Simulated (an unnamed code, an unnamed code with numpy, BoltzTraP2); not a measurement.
# TlCl: band edges, effective masses and transport, part 2 of 2

Aim: where do the bands of TlCl have their extrema, how heavy are electrons and holes, and what Seebeck coefficient follows?

unnamed code; DFT LDA, scalar-relativistic, plane waves, PAW.

So far, gap on the ground-state mesh (eV): step 2 (a first look on a coarse mesh) 1.86; step 3 (relaxing cell and atoms, k-mesh 8×8×8, smearing width 0.02 eV) 1.57. The relaxed cell has a = 3.694 Å (conventional setting).

The database entry behind the starting cell differs from later determinations by our own check (0.1 to 0.3 % short, probably kX units), so it need not match the best structure at ambient conditions.

### 7. Curvature at the band edges

Central differences along 13 directions give the curvature at each extremum. Two step lengths are used, which the caption names.

input.yaml reads:

```yaml
crystal:
  lattice:
    - [3.6939814359, 0.0, 0.0]
    - [0.0, 3.6939814359, 0.0]
    - [0.0, 0.0, 3.6939814359]
  atoms:
    - { symbol: Tl, position: [0.0, 0.0, 0.0] }
    - { symbol: Cl, position: [0.5, 0.5, 0.5] }
kpoints:
  mp_grid: { grid: [8, 8, 8] }
hamiltonian:
  xc: lda
scf:
  occupations: { method: gaussian, width: 0.01 }
  n_extra_bands: 8
output:
  eigenvalues: true
  eigenstates:
    kpoints:
      - [0.0, 0.0, -0.5]
      - [0.004703323, 0.0, -0.5]
      - [0.0, 0.004703323, -0.5]
      - [0.0, 0.0, -0.495296677]
      - [0.003325752, 0.003325752, -0.5]
      - [0.003325752, -0.003325752, -0.5]
      - [0.003325752, 0.0, -0.496674248]
      - [0.003325752, 0.0, -0.503325752]
      [... 151 more points cut here ...]
checkpoint:
  read: start.run
  write: ck
  compress: false
  write_wavefunctions: false
  write_every: 100000
```

Command:

```console
> dft run input.yaml --threads 2 --pin off --max-ram 5120MiB --backend cpu --events-out ev --progress --plain --runs-dir out
```

Numbers of over 12 decimals in the logs are rounded to 6 here.

The program printed:

```text
[...]
Crystal: 2 atoms, lattice volume = 50.406 Å³
Basis set: ecut = 420 eV, 1021 PW (Γ)
Bands: 18, of which v1, the nominal top of the filled ones, is band 10 counted from 1 (9 counted from 0)
Symmetry: 48 space group operations
[...]
k-points: 35 of 512
[...]
SCF iter   3: F=-12192.454302 eV  HF=-12192.454302 eV  |F-HF|=3.46e-11  |Δ(HF+E_count)|=  7.64e-11  Δρ=3.09e-7  dr2=4.30e-11  ethr=1.00e-12  ⟨swp⟩=1.0  Hψ=1496  notcnv=0
SCF 1 converged in 3 iterations: F = -12192.454302 eV  dr2 = 4.30e-11
[...]
SCF converged after 3 iterations
Free energy (F): -12192.454302 eV
[...]
Internal energy: -12192.454302 eV  (E = F + TS)
E sigma→0 (E₀):  -12192.454302 eV
Fermi energy:    7.313038 eV
[...]
--- Band table (eV; the first three rows and the last of 35) ---
  k-point 0: bands = [... 6 lower, 1.5266, 4.4500, 4.4500, 4.4500, 13.8046, 13.8046, 14.5985, 14.5985, ... 4 higher]
  k-point 1: bands = [... 6 lower, 1.2944, 4.5287, 4.5287, 4.6433, 12.6968, 13.8867, 14.3271, 14.3271, ... 4 higher]
  k-point 2: bands = [... 6 lower, 0.7999, 4.7266, 4.7266, 5.1545, 10.8367, 13.6971, 13.6971, 14.1150, ... 4 higher]
  k-point 34: bands = [... 6 lower, 3.9327, 3.9327, 3.9327, 4.3294, 8.3771, 8.3771, 8.3771, 19.7540, ... 4 higher]
```

Run time: 3.8 s. Hardware: 2 threads of Arm Neoverse V1, shared host; peak memory 0.31 GiB; 7.3 s of CPU time.

This step gave:

```yaml
gap: 1.568 eV
least_direct_gap_at_the_extrema: 1.568 eV
```

Principal masses from central differences at 0.008 and 0.03 1/Å; none where several bands meet, where no mass tensor could be fitted or where the gap at the point is too small for a parabola. Band extrema:

```csv
band,point,k1,k2,k3,valleys in the zone,degeneracy,E - E_VBM (eV),direct gap there (eV),m1 (m_e),m2 (m_e),m3 (m_e),DOS mass of one valley (m_e),conductivity mass (m_e),non-parabolicity (1/eV)
conduction,X,0,0,-0.5,3,1,1.568,1.568,0.123,0.249,0.249,0.197,0.186,-
conduction,R,-0.5,-0.5,-0.5,1,3,1.848,4.048,-,-,-,-,-,-
valence,X,0,0,-0.5,3,1,0,1.568,0.167,0.495,0.495,0.345,0.299,-
```

Cartesian directions of the cell. Directional masses, by row:

```csv
band,point,branch from the edge,offset from the edge (eV),m along 100 (m_e),m along 010 (m_e),m along 001 (m_e),m along 110 (m_e),m along 101 (m_e),m along 011 (m_e),m along 111 (m_e)
conduction,X,1,0,0.249,0.249,0.123,0.249,0.165,0.165,0.186
conduction,R,1,0,0.374,0.374,0.374,0.751,0.751,0.751,0.562
conduction,R,2,0,0.374,0.374,0.374,0.374,0.374,0.374,0.562
conduction,R,3,0,0.188,0.188,0.188,0.15,0.15,0.15,0.141
valence,X,1,0,0.495,0.495,0.167,0.495,0.25,0.25,0.299
```

The band alignment (eV, zero at the valence-band maximum):

```csv
,energy (eV)
conduction X,1.57
conduction R,1.85
conduction R,1.85
conduction R,1.85
valence X,0.00
```

The refined gap is 1.568 eV, within a few meV of the value on the ground-state mesh. Spin–orbit coupling is left out, and with these heavy atoms it can move the edges and change the masses.

### 8. Boltzmann transport at constant relaxation time

Boltzmann transport with one relaxation time: doping only moves the chemical potential, and τ drops out of the Seebeck and Hall coefficients.

This step: DFT LDA, scalar-relativistic, plane waves, PAW (unnamed code with numpy post-processing).

This step gave:

```
hole density-of-states mass at 300 K     : 0.745 m_e, all valleys
electron density-of-states mass at 300 K : 0.423 m_e, all valleys; rough where light
gap used                                 : 1.568 eV
```

Rigid bands, constant relaxation time; rows that the mesh does not resolve are left out; x, y and z agree. Transport, by row, the first 40 of 48 rows:

```csv
T (K),"doping (cm^-3, + holes)",mu - E_VBM (eV),S x (uV/K),sigma/tau x (1/(Ω m s)),kappa_e/tau x (W/(m K s)),S² sigma/tau x (W/(m K² s)),"R_H, B along z (cm³/C)",Lorenz number (1e-8 V²/K²),conductivity mass (m_e),minority/majority carriers,mean S with tau ~ 1/DOS (uV/K)
300,-1.00e21,2.073,-29.3,8.70e19,6.23e14,7.49e10,-0.0064,2.39,0.324,2.40e-37,-13.5
300,-3.00e20,1.883,-44.4,3.27e19,2.45e14,6.45e10,-0.0202,2.5,0.258,1.20e-33,12.6
300,-1.00e20,1.74,-60.3,1.28e19,8.91e13,4.65e10,-0.0589,2.32,0.221,9.30e-31,-25.7
300,-3.00e19,1.642,-118,4.11e18,2.58e13,5.72e10,-0.196,2.09,0.206,1.40e-28,-81.9
300,-1.00e19,1.59,-193.2,1.40e18,8.24e12,5.22e10,-0.591,1.97,0.202,3.10e-27,-151.8
300,-3.00e18,1.55,-288.5,4.23e17,2.41e12,3.52e10,-1.98,1.9,0.2,4.90e-26,-242.9
300,-1.00e18,1.519,-380.6,1.41e17,7.98e11,2.05e10,-5.93,1.88,0.199,4.90e-25,-333.4
300,-1.00e17,1.458,-577.8,1.42e16,7.95e10,4.73e9,-59.3,1.87,0.199,5.10e-23,-529.8
300,1.00e17,0.1314,651,8.20e15,4.47e10,3.47e9,54.4,1.82,0.344,5.20e-23,592.8
300,1.00e18,0.0714,453.2,8.19e16,4.48e11,1.68e10,5.44,1.82,0.344,5.10e-25,395.3
300,3.00e18,0.0419,359.7,2.45e17,1.35e12,3.17e10,1.82,1.83,0.345,5.40e-26,302.6
300,1.00e19,0.0072,259.9,8.06e17,4.51e12,5.45e10,0.545,1.86,0.349,4.20e-27,205.2
300,3.00e19,-0.031,175.4,2.35e18,1.37e13,7.23e10,0.182,1.94,0.36,3.20e-28,125.5
300,1.00e20,-0.092,99.7,7.19e18,4.58e13,7.15e10,0.0551,2.12,0.392,9.10e-30,58.2
300,3.00e20,-0.1852,55.1,1.84e19,1.28e14,5.60e10,0.0183,2.32,0.459,8.30e-32,21.2
300,1.00e21,-0.3527,30.6,4.63e19,3.39e14,4.35e10,0.00473,2.44,0.608,3.80e-35,-1.8
600,-1.00e21,2.065,-57.5,8.59e19,1.21e15,2.84e11,-0.00643,2.34,0.328,2.30e-19,-21.8
600,-3.00e20,1.863,-86.9,3.17e19,4.73e14,2.39e11,-0.0206,2.49,0.267,3.90e-17,-4.9
600,-1.00e20,1.721,-122.3,1.22e19,1.71e14,1.82e11,-0.0599,2.34,0.231,1.80e-15,-55.8
600,-3.00e19,1.611,-197.5,3.90e18,4.92e13,1.52e11,-0.198,2.1,0.217,5.00e-14,-138.6
600,-1.00e19,1.539,-283,1.32e18,1.60e13,1.06e11,-0.594,2.01,0.213,6.10e-13,-224.7
600,-3.00e18,1.471,-383.4,4.00e17,4.75e12,5.87e10,-1.98,1.98,0.212,7.60e-12,-324.8
600,-1.00e18,1.412,-477.1,1.34e17,1.58e12,3.04e10,-5.94,1.97,0.211,7.10e-11,-418.4
600,-1.00e17,1.292,-675.1,1.34e16,1.58e11,6.09e9,-59.4,1.97,0.211,7.20e-9,-616.3
600,1.00e17,0.3227,749.8,7.10e15,7.84e10,3.99e9,55.6,1.84,0.397,7.20e-9,686
600,1.00e18,0.2034,551.6,7.09e16,7.84e11,2.16e10,5.56,1.84,0.397,7.10e-11,487.9
600,3.00e18,0.1459,457.3,2.12e17,2.35e12,4.44e10,1.85,1.85,0.398,7.80e-12,393.8
600,1.00e19,0.0815,355.1,7.03e17,7.84e12,8.86e10,0.556,1.86,0.401,6.80e-13,291.9
600,3.00e19,0.0186,264.5,2.07e18,2.36e13,1.45e11,0.185,1.9,0.408,6.70e-14,202.4
600,1.00e20,-0.0634,173.8,6.53e18,7.85e13,1.97e11,0.0556,2,0.431,4.10e-15,113.8
600,3.00e20,-0.1669,108.5,1.73e19,2.30e14,2.04e11,0.0182,2.21,0.488,1.80e-16,49.9
600,1.00e21,-0.3334,70.5,4.46e19,7.05e14,2.21e11,0.00461,2.64,0.633,2.20e-18,1.1
900,-1.00e21,2.051,-83,8.46e19,1.73e15,5.83e11,-0.00645,2.28,0.333,3.50e-13,-27.8
900,-3.00e20,1.834,-126.8,3.04e19,6.57e14,4.89e11,-0.0209,2.4,0.278,1.90e-11,-31.3
900,-1.00e20,1.685,-179.3,1.14e19,2.42e14,3.66e11,-0.0614,2.36,0.247,4.00e-10,-91
900,-3.00e19,1.559,-262.5,3.61e18,7.31e13,2.49e11,-0.203,2.25,0.234,6.80e-9,-181.4
900,-1.00e19,1.463,-350.8,1.22e18,2.43e13,1.50e11,-0.606,2.2,0.23,7.00e-8,-271.6
900,-3.00e18,1.365,-452.2,3.69e17,7.26e12,7.55e10,-2.02,2.19,0.229,8.20e-7,-373.7
900,-1.00e18,1.279,-546.2,1.23e17,2.42e12,3.68e10,-6.06,2.18,0.229,7.50e-6,-467.8
900,-1.00e17,1.1,-743.5,1.24e16,2.62e11,6.83e9,-60.5,2.36,0.228,7.50e-4,-665.7
```

Mean of the diagonal. The Seebeck coefficient by p-type doping:

```csv
p-type doping (cm^-3),300 K (μV/K),600 K (μV/K),900 K (μV/K)
1.0e17,651,750,815
1.0e18,453,552,620
3.0e18,360,457,526
1.0e19,260,355,423
3.0e19,175,264,331
1.0e20,99.7,174,236
3.0e20,55.1,108,164
1.0e21,30.6,70.5,117
```

The density of states has structure finer than the step of the table below, so its rows give means over 0.1 eV, whole bins alone (the curve runs from -1.5 to 3.06 eV). Peaks (eV: height): -0.62: 2.81, 3.02: 0.976.

Table of density of states by energy, zero at the valence-band maximum; means over each step:

```csv
energy (eV),density of states (states/eV/cell)
-1.4,0.818
-1.3,0.803
-1.2,0.843
-1.1,0.885
-1.0,0.971
-0.9,1.10
-0.8,1.30
-0.7,1.77
-0.6,2.37
-0.5,0.700
-0.4,0.366
-0.3,0.235
-0.2,0.150
-0.1,0.0842
0.0,0.0168
0.1,0
0.2,0
0.3,0
0.4,0
0.5,0
0.6,0
0.7,0
0.8,0
0.9,0
1.0,0
1.1,0
1.2,0
1.3,0
1.4,0
1.5,5.0e-5
1.6,0.0151
1.7,0.0376
1.8,0.0575
1.9,0.130
2.0,0.204
2.1,0.260
2.2,0.313
2.3,0.361
2.4,0.419
2.5,0.481
2.6,0.545
2.7,0.604
2.8,0.671
2.9,0.751
3.0,0.843
```

Settings: bands on 18×18×18 points, 1452 star functions (5 a point), sums on 105×105×105; no shift of the gap.

The thermal density-of-states mass of electrons, 0.42 mₑ, agrees with 0.41 mₑ from the curvature and the valley count.

### 9. The same bands in BoltzTraP2

A public code on the same bands checks the own sums.

This step: DFT LDA, scalar-relativistic, plane waves, PAW; rigid bands, constant relaxation time (BoltzTraP2 26.3.1).

Command:

```console
> btp2 -vv -n 2 interpolate -m 5 -e -0.1 -E 0.1 boltztrap.boltztrap
> btp2 -vv -n 2 integrate interpolation.bt2 300:801:250
```

The program printed:

```text
[... loader messages cut ...]
INFO    │ successfully loaded a VASP calculation
INFO    │ Fermi energy: 0.268749
INFO    │ Number of independent second-order linear response tensors: 1
INFO    │ Nvalence (before BANDANA) = 20.0
INFO    │ BANDANA output
INFO    │ 7 0.097208 0.184856 True
INFO    │ 8 0.102331 0.185168 True
INFO    │ 9 0.148573 0.239946 True
INFO    │ 10 0.297552 0.507310 True
INFO    │ 11 0.307851 0.512603 True
INFO    │ 12 0.307851 0.545228 True
INFO    │ Nvalence (after BANDANA chops off low and high lying bands) = 6.0
INFO    │ there are 220 irreducible k points in the input
INFO    │ 1100 irreducible k points have been requested
INFO    │ 48 unique rotations
INFO    │ 52800 total k points in the sphere
INFO    │ 1372 irreducible k points have been generated
INFO    │ the interpolation took 0.487 s
INFO    │ about to save the results to <dir>
INFO    │ saving the results took 0.0846 s
INFO    │ successfully loaded a BT2 calculation
INFO    │ Fermi energy: 0.268749
INFO    │ sucessfully loaded interpolation.bt2
INFO    │ rebuilding the bands took 0.576 s
INFO    │ computing the DOS took 0.333 s
INFO    │ smoothing the DOS took 0.000763 s
INFO    │ Temperatures: [300. 550. 800.]
INFO    │ Fermi level from DFT: 0.268749
INFO    │ Refined Fermi level: 0.268773
INFO    │ Intrinsic chemical potential for each T: [0.26877273 0.26877273 0.26877273]
INFO    │ Chemical potentials: [0.12085167 0.12132654 0.1218014  0.12227627 0.12275114 0.123226
INFO    │  ...
INFO    │ computing the FD moments took 0.323 s
INFO    │ trace output file: interpolation.trace
INFO    │ conductivity/seebeck output file: interpolation.condtens
INFO    │ Hall coefficient output file: interpolation.halltens
INFO    │ JSON output file: interpolation.btj
```

Run time: 5.8 s. Hardware: 2 threads; peak memory 0.42 GiB; 6.4 s of CPU time.

Resolved: 1.6 or more steps of the interpolation mesh to the thermal or Fermi wavevector, and some 400 points in the thermal shell; interpolated between the rows of .condtens and .halltens to the stated doping; x, y and z agree. Transport, by row:

```csv
T (K),"doping (cm^-3, + holes)",mu - E_VBM (eV),S x (uV/K),sigma/tau x (1/(Ω m s)),kappa_e/tau x (W/(m K s)),"R_H xyz, B along z (cm³/C)",resolved by the mesh
300,-1.00e21,2.072,-19.5,8.80e19,6.11e14,-0.00632,no
300,-3.00e20,1.882,-34.6,3.16e19,2.58e14,-0.0212,no
300,-1.00e20,1.741,-64.6,1.24e19,9.21e13,-0.0617,no
300,-3.00e19,1.641,-119.7,4.24e18,2.30e13,-0.189,no
300,-1.00e19,1.588,-196,1.32e18,8.60e12,-0.628,no
300,-1.00e18,1.517,-369.8,1.43e17,8.89e11,-5.89,no
300,1.00e18,0.07,453.2,8.38e16,4.84e11,5.3,no
300,1.00e19,0.0059,263.7,8.14e17,4.69e12,0.536,no
300,3.00e19,-0.0324,181,2.41e18,1.34e13,0.176,no
300,1.00e20,-0.092,97.6,7.32e18,4.75e13,0.0546,no
300,3.00e20,-0.1833,45.4,1.89e19,1.24e14,0.0179,no
300,1.00e21,-0.3536,43.9,4.48e19,3.45e14,0.005,yes
550,-1.00e21,2.067,-50.1,8.59e19,1.12e15,-0.00646,no
550,-3.00e20,1.866,-76.5,3.18e19,4.46e14,-0.0206,no
550,-1.00e20,1.726,-114.6,1.23e19,1.58e14,-0.0598,no
550,-3.00e19,1.617,-185.5,3.92e18,4.51e13,-0.199,no
550,-1.00e19,1.548,-270.5,1.32e18,1.47e13,-0.6,no
550,-1.00e18,1.431,-462.7,1.34e17,1.46e12,-6,no
550,1.00e18,0.1785,539.8,7.38e16,7.23e11,5.43,yes
550,1.00e19,0.0665,343.7,7.31e17,7.23e12,0.543,yes
550,3.00e19,0.008,253.3,2.15e18,2.17e13,0.181,yes
550,1.00e20,-0.0694,162.6,6.74e18,7.23e13,0.0546,no
550,3.00e20,-0.1699,97.4,1.76e19,2.13e14,0.0182,yes
550,1.00e21,-0.3378,64.7,4.46e19,6.44e14,0.00468,yes
800,-1.00e21,2.056,-74.2,8.49e19,1.57e15,-0.00647,yes
800,-3.00e20,1.844,-112.7,3.09e19,6.03e14,-0.0208,no
800,-1.00e20,1.698,-161.7,1.17e19,2.19e14,-0.0607,no
800,-3.00e19,1.578,-242.3,3.70e18,6.56e13,-0.201,yes
800,-1.00e19,1.49,-329.6,1.25e18,2.17e13,-0.605,yes
800,-1.00e18,1.325,-524.4,1.26e17,2.16e12,-6.04,yes
800,1.00e18,0.3069,598.3,6.50e16,1.01e12,5.52,yes
800,1.00e19,0.1461,401.3,6.46e17,1.01e13,0.552,yes
800,3.00e19,0.0658,309.4,1.91e18,3.04e13,0.184,yes
800,1.00e20,-0.0322,214.9,6.07e18,1.02e14,0.055,yes
800,3.00e20,-0.1444,143.7,1.63e19,3.04e14,0.018,yes
800,1.00e21,-0.3113,101.8,4.27e19,9.37e14,0.0045,yes
```

Where its mesh resolves the carriers it lies within 14 µV/K of the own sums, in the mean over directions.

### 10. Transport again, with the gap or the interpolation changed

Another number of star functions tests whether the interpolation has settled.

This step: DFT LDA, scalar-relativistic, plane waves, PAW (unnamed code with numpy post-processing).

This step gave:

```yaml
hole_density_of_states_mass_at_300_k: 0.747 m_e, all valleys
electron_density_of_states_mass_at_300_k: 0.419 m_e, all valleys; rough where light
```

Mean of the diagonal. The Seebeck coefficient by n-type doping:

```csv
n-type doping (cm^-3),300 K (μV/K),600 K (μV/K),900 K (μV/K)
1.0e17,-578,-675,-743
1.0e18,-381,-477,-546
3.0e18,-289,-383,-452
1.0e19,-193,-283,-351
3.0e19,-118,-197,-262
1.0e20,-60.2,-122,-179
3.0e20,-44.5,-86.9,-127
1.0e21,-29.8,-57.5,-83
```

Mean of the diagonal. The Seebeck coefficient by p-type doping:

```csv
p-type doping (cm^-3),300 K (μV/K),600 K (μV/K),900 K (μV/K)
1.0e17,651,750,815
1.0e18,453,552,620
3.0e18,360,457,526
1.0e19,260,355,423
3.0e19,175,264,331
1.0e20,99.8,174,236
3.0e20,55.1,108,164
1.0e21,30.8,70.5,117
```

Settings: bands on 18×18×18 points, 3302 star functions (12 a point), sums on 120×120×120; no shift of the gap.

For p-type 1e18 cm⁻³ at 900 K the Seebeck coefficient goes from 620 to 620 µV/K.

### 11. Results

| Quantity | Value |
| --- | --- |
| gap | 1.568 eV, direct |
| valence-band maximum | X |
| conduction-band minimum | X |
| electron masses (mₑ) | 0.123, 0.249, 0.249 |
| electron valleys | 3 |
| hole masses (mₑ) | 0.167, 0.495, 0.495 |
| hole valleys | 3 |
| Seebeck coefficient at 300 K, n-type 1e19 cm⁻³ (x, y, z) | -193, -193, -193 µV/K |
| Seebeck coefficient at 300 K, p-type 1e19 cm⁻³ (x, y, z) | 260, 260, 260 µV/K |

**Reading.** TlCl has a direct gap of 1.57 eV at this level, from X to X, with conductivity masses of 0.19 mₑ (from the curvature) for electrons and 0.30 mₑ for holes. The conduction valley is anisotropic: its heaviest mass is 2.0 times its lightest. At 1e20 cm⁻³ and 300 K the power factor over τ is larger for holes, by a factor of 1.5; equal relaxation times are assumed, which favours heavy bands. BoltzTraP2 and the finer own interpolation differ by 13 µV/K in the median over 1 shared points, 13 at most. Between 1e17 and 1e18 cm⁻³ the Seebeck coefficient of holes falls by 198 µV/K, the (k/e) ln 10 = 198 µV/K a decade of a non-degenerate gas. The Lorenz number goes from 1.82 there (1.86 for one parabolic band at constant τ) to 2.44 at 1e21 cm⁻³, near the degenerate limit of 2.44, in 1e-8 V²/K². Semilocal functionals usually give gaps that are too small, and light masses that are too light along with them. Spin–orbit coupling is left out, which can shift and split bands of the heavier elements.

[Launcher and loader lines and one remark on files are left out of these logs.]

[Logs are printed without paths, hosts, clocks, repeated set-up lines and the standing remarks that a program may print on its own settings, such as how far it seeks lower states.]

[Hosts, paths, dates, database ids (printed as entryN), source tags and the programs' standing remarks are cut or masked in the printed files.]
